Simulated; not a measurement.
# Cost against accuracy in the optics of ZnCl2 (model structure)

How far do the settings move the optical read-outs of ZnCl2 (model structure)? The cell was made here by substitution or stacking, whether or not such a phase is known.

Method: DFT, PBE, plane-wave PAW, default files, scalar-relativistic, independent-particle optical response without local fields.

## Step 1: Set-up

The cell holds 3 atoms: 1 Zn and 2 Cl. Cell: a = 3.638 Å, b = 3.638 Å, c = 29.221 Å, α = 90.0°, β = 90.0°, γ = 60.2°. All Cd replaced by Zn in a single layer of CdCl2. Vacuum lies along c. The height across the vacuum is the one that the program set for its solve, not the one typed.

## Step 2: Relaxation

The structure was built or cut out here, so it is relaxed before any spectrum is computed.

This step: DFT, PBE, plane-wave PAW, default files, scalar-relativistic, relaxation.

input.yaml reads:

```yaml
crystal:
  lattice:
    - [3.63839515, 0.0, 0.0]
    - [1.80702624, 3.15763662, 0.0]
    - [0.0, 0.0, 18.87396684]
  atoms:
    - { symbol: Zn, position: [0.66717091, 0.66549302, 0.5] }
    - { symbol: Cl, position: [0.0, 0.0, 0.57180388] }
    - { symbol: Cl, position: [0.33434183, 0.33098603, 0.42819612] }
  periodic: [true, true, false]
kpoints:
  mp_grid: { grid: [8, 8, 1] }
scf:
  occupations: { method: fermi_dirac, width: 0.05 }
hamiltonian:
  xc: pbe
  pseudopotentials: { kind: paw }
output:
  forces: true
  stress: true
relax:
  f_tol: 0.02
  max_steps: 50
  cell: {}
```

On the command line:

```bash
$ dft run input.yaml --threads 4 --pin off --max-ram 8192MiB --backend cpu --events-out ev --progress --plain --runs-dir out
```

Numbers of over 12 decimals in the logs are rounded to 6 here.

The log of the run:

```text
[...]
F+E_penalty+E_count = -5481.28743185 eV   max|allowed force component| = 1.571e-3 eV/Å   (the final SCF, on the basis selected at the relaxed cell)
  cell:  # Å, volume = 328.1597 Å³
    - [3.601171, 0.00465414, 0]
    - [1.792578, 3.120832, 0]
    - [0, 0, 29.220896]
  atoms:
    - { symbol: Zn, position: [0.667171, 0.665493, 0.322953] }
    - { symbol: Cl, position: [-7.528999552804268e-6, -0.00116332, 0.369763] }
    - { symbol: Cl, position: [0.334349, 0.332149, 0.276143] }
[key lines of the parts left out:]
SCF converged after 7 iterations
Free energy (F): -5481.287432 eV
Fermi energy:    -5.590002 eV
P = ½ c Tr σ = 0.0024 N/m
```

The job ended after 9.5 s (4 threads of Intel Xeon 6975P-C (Granite Rapids), shared host; peak memory 0.73 GiB; 35 s of CPU time).

With the open boundary the program solves in a cell lengthened to 29.2 Å along the normal; volumes below are of that cell.

Step by step:

```tsv
step	energy less that of the first step (eV)	largest force component (eV/Å)	volume (Å³)
1	0.0000	0.0234	335.71
2	-0.0040	0.0382	331.74
3	0.0039	0.2670	326.52
4	-0.0054	0.0032	329.19
5	-0.0056	0.0016	328.16
6*	-0.0052	0.0016	328.16
```

Relaxation steps marked * repeat the geometry before them on a plane-wave basis chosen anew for their cell, so energy and pressure can jump there. Relaxation step 3 was tried and not accepted.

The run keeps the 2 symmetry operations that it works with, so distortions that break them were not tested.

```tsv
cell as run	before	after	change
a (Å)	3.638	3.601	-1.0 %
b (Å)	3.638	3.599	-1.1 %
γ (°)	60.22	60.05	-0.3 %
```

The atoms that moved most (Å, along periodic axes as changes of fractional coordinates times the final cell, across vacuum about the mean position):

```tsv
atom	dx	dy	dz	length
Cl2	-0.002	-0.004	0.013	0.013
Cl3	0.002	0.004	-0.013	0.013
```

Final coordinates:

```cif
data_structure
_symmetry_space_group_name_H-M 'P 1'
_symmetry_Int_Tables_number 1
_cell_length_a 3.6012
_cell_length_b 3.5990
_cell_length_c 29.2209
_cell_angle_alpha 90.000
_cell_angle_beta 90.000
_cell_angle_gamma 60.053
_cell_volume 328.16
loop_
_atom_site_label
_atom_site_type_symbol
_atom_site_fract_x
_atom_site_fract_y
_atom_site_fract_z
_atom_site_occupancy
Zn1 Zn 0.66717 0.66549 0.32295 1
Cl2 Cl 0.99999 0.99884 0.36976 1
Cl3 Cl 0.33435 0.33215 0.27614 1
```

The relaxation ends with a largest force component of 0.0016 eV/Å.

## Step 3: Spectrum

The spectrum is a sum over vertical transitions between filled and empty bands at the fixed density, so many empty bands are needed.

This step: DFT, PBE, plane-wave PAW, default files, scalar-relativistic, independent-particle optical response without local fields.

input.yaml reads:

```yaml
crystal:
  lattice:
    - [3.6011712453, 0.0046541431, 0.0]
    - [1.7925779798, 3.1208324033, 0.0]
    - [0.0, 0.0, 17.74]
  atoms:
    - { symbol: Zn, position: [0.6671709133, 0.6654930167, 0.5] }
    - { symbol: Cl, position: [-7.529e-06, -0.0011633235, 0.577104695] }
    - { symbol: Cl, position: [0.3343493557, 0.3321493568, 0.422895305] }
kpoints:
  mp_grid: { grid: [9, 9, 1] }
scf:
  occupations: { method: fixed }
hamiltonian:
  xc: pbe
  pseudopotentials: { kind: paw }
output:
  optics:
    e_range: [0, 15]
    de: 0.05
    sigma: 0.1
    nscf_kmesh: { grid: [16, 16, 1] }
    bands: { spectra_wanted_up_to: 15 }
```

The log of the run:

```text
[...]
Crystal: 3 atoms, lattice volume = 199.226 Å³
Basis set: ecut = 420 eV, 3871 PW (Γ)
Bands: 17, of which v1, the nominal top of the filled ones, is band 13 counted from 1 (12 counted from 0)
[...]
k-points: 41 of 81
[...]
SCF 1 converged in 10 iterations: F = -5481.287468 eV  dr2 = 9.47e-13
[...]
SCF converged after 10 iterations
Free energy (F): -5481.287468 eV
[...]
Fermi energy:    -4.386364 eV
[...]
(head of the table of spectra)
# eps_inf(xx yy zz) = 2.019221 2.019225 1.898314
# eps_inf_bands = all
# eps_inf_summed_bands(xx yy zz) = 1.994862 1.994866 1.873599
# eps_inf_completed(xx yy zz) = 2.019221 2.019225 1.898314
# k_sum = mesh_cells
# eps2_relative_error = 0.0007
# eps_inf_relative_error = 0.0042
# f_sum_n_eff(xx yy zz) = 13.620280 13.620000 13.567084 of n_electrons = 26.000000
# f_sum_n_eff_momentum_only(xx yy zz) = 17.219550 17.219727 17.102651
# n_bands = 46
# n_bands_set_by = photon_energy
# valid_up_to_ev = 19.911344
# evaluated_top_ev = 37.950000
# all_electron_strengths = true
# band_completion = completed
# lanczos_steps = 8
# wanted_up_to_ev = 15.000000
# change_inside_cells = 0.0004 (estimated)
```

It took 22 s on 4 threads; peak memory 1.9 GiB.

Numbers from this step:

```
static polarisability along x                         : 1.439 Å
onset (0.5 % absorbance, or the direct gap if higher) : 4.775 eV
strongest absorbance peak                             : 7.564 eV
peak absorbance                                       : 20.27 %
least direct gap on the mesh                          : 4.477 eV
bands summed                                          : 46
spectra valid up to                                   : 19.91 eV
program's estimate of the k-sum error in Im epsilon   : 0.07 %
electrons in the f-sum                                : 13.62
```

The absorbance of the free sheet, E ∥ x or y has structure finer than the step of the table below, so its rows give means over 0.25 eV, whole bins alone (the curve runs from 0 to 15 eV). Peaks (eV: height): 6.300: 17.3, 7.550: 20.2, 9.250: 14.8, 10.250: 16.4, 11.250: 15.1, 12.700: 10.5.

Absorbance of the free sheet, E ∥ x or y against photon energy; means over each step:

photon energy (eV), absorbance of the free sheet, E ∥ x or y (%) and a bar:
```
     4.25        0.0 
     4.50        0.1 
     4.75        0.6 #
     5.00        2.6 ####
     5.25        3.2 #####
     5.50        3.5 ######
     5.75        3.7 ######
     6.00        3.7 ######
     6.25       13.2 ######################
     6.50       11.5 ###################
     6.75        9.2 ################
     7.00        8.3 ##############
     7.25       10.4 #################
     7.50       17.8 ##############################
     7.75       16.7 ############################
     8.00       11.5 ###################
     8.25        6.5 ###########
     8.50        6.8 ###########
     8.75        7.6 #############
     9.00        8.8 ###############
     9.25       13.4 #######################
     9.50        9.9 #################
     9.75       10.2 #################
    10.00       12.4 #####################
    10.25       15.6 ##########################
    10.50       12.8 #####################
    10.75       11.0 ###################
    11.00       10.2 #################
    11.25       14.0 ########################
    11.50       11.9 ####################
    11.75        9.8 #################
    12.00        7.8 #############
    12.25        7.4 #############
    12.50        9.4 ################
    12.75        9.6 ################
    13.00        7.2 ############
    13.25        7.8 #############
    13.50        8.5 ##############
    13.75        6.8 ###########
    14.00        5.3 #########
    14.25        5.5 #########
    14.50        6.2 ##########
    14.75        7.3 ############
```

## Step 4: Line width, 0.03 eV

The broadening is typed; it stands in for lifetimes and for the finite mesh, and it sets peak heights.

Edit input.yaml of step 3 so:

```diff
@@ -20,3 +20,3 @@
     de: 0.05
-    sigma: 0.1
+    sigma: 0.03
     nscf_kmesh: { grid: [16, 16, 1] }
```

The log of the run:

```text
[...]
Crystal: 3 atoms, lattice volume = 199.226 Å³
Basis set: ecut = 420 eV, 3871 PW (Γ)
Bands: 17, of which v1, the nominal top of the filled ones, is band 13 counted from 1 (12 counted from 0)
[...]
k-points: 41 of 81
[...]
SCF 1 converged in 10 iterations: F = -5481.287468 eV  dr2 = 9.47e-13
[...]
SCF converged after 10 iterations
Free energy (F): -5481.287468 eV
[...]
Fermi energy:    -4.386364 eV
[...]
(head of the table of spectra)
# eps_inf(xx yy zz) = 2.019142 2.019146 1.898317
# eps_inf_bands = all
# eps_inf_summed_bands(xx yy zz) = 1.994085 1.994089 1.872896
# eps_inf_completed(xx yy zz) = 2.019142 2.019146 1.898317
# k_sum = mesh_cells
# eps2_relative_error = 0.0007
# eps_inf_relative_error = 0.0040
# f_sum_n_eff(xx yy zz) = 13.562390 13.562095 13.515732 of n_electrons = 26.000000
# f_sum_n_eff_momentum_only(xx yy zz) = 17.118032 17.117597 17.010790
# n_bands = 45
# n_bands_set_by = photon_energy
# valid_up_to_ev = 20.077686
# evaluated_top_ev = 37.250000
# all_electron_strengths = true
# band_completion = completed
# lanczos_steps = 9
# wanted_up_to_ev = 15.000000
# change_inside_cells = 0.0004 (estimated)
```

Elapsed: 23 s, on 4 threads; peak memory 1.9 GiB.

Read-outs, printed or worked out from the files:

```
onset (0.5 % absorbance, or the direct gap if higher) : 4.844 eV
strongest absorbance peak                             : 7.553 eV
peak absorbance                                       : 25.57 %
bands summed                                          : 45
spectra valid up to                                   : 20.08 eV
electrons in the f-sum                                : 13.56
```

The static polarisability stays at 1.44 Å, the least direct gap stays at 4.48 eV, the onset goes from 4.78 to 4.84 eV and the strongest peak hardly moves (7.564 to 7.553 eV), at about the same cost.

## Step 5: Results

- static polarisability along x: 1.44 Å
- onset (0.5 % absorbance, or the direct gap if higher): 4.78 eV
- strongest absorbance peak: 7.56 eV
- peak absorbance: 20.3 %

What this shows: The static polarisability changes by under 1 % in “line width, 0.03 eV”. In the base run the highest peak of the absorbance is 20.3 % of normally incident light, at 7.56 eV (E ∥ x, up to 15 eV). Excitons and phonon-assisted transitions are missing, and so are local fields; PBE gaps are as a rule too small, which pulls the onset down and the polarisability up. In the base run ε includes the program's bounded estimate of what the bands above those summed add. In the base run the cell is 17.7 Å high, and the in-plane polarisability is (ε − 1) times that height over 4π; a run in another cell uses its own height.

[Logs are printed without paths, hosts, clocks, repeated set-up lines and the standing remarks that a program may print on its own settings, such as how far it seeks lower states.]

[Hosts, paths, dates, database ids (printed as entryN), source tags and the programs' standing remarks are cut or masked in the printed files.]
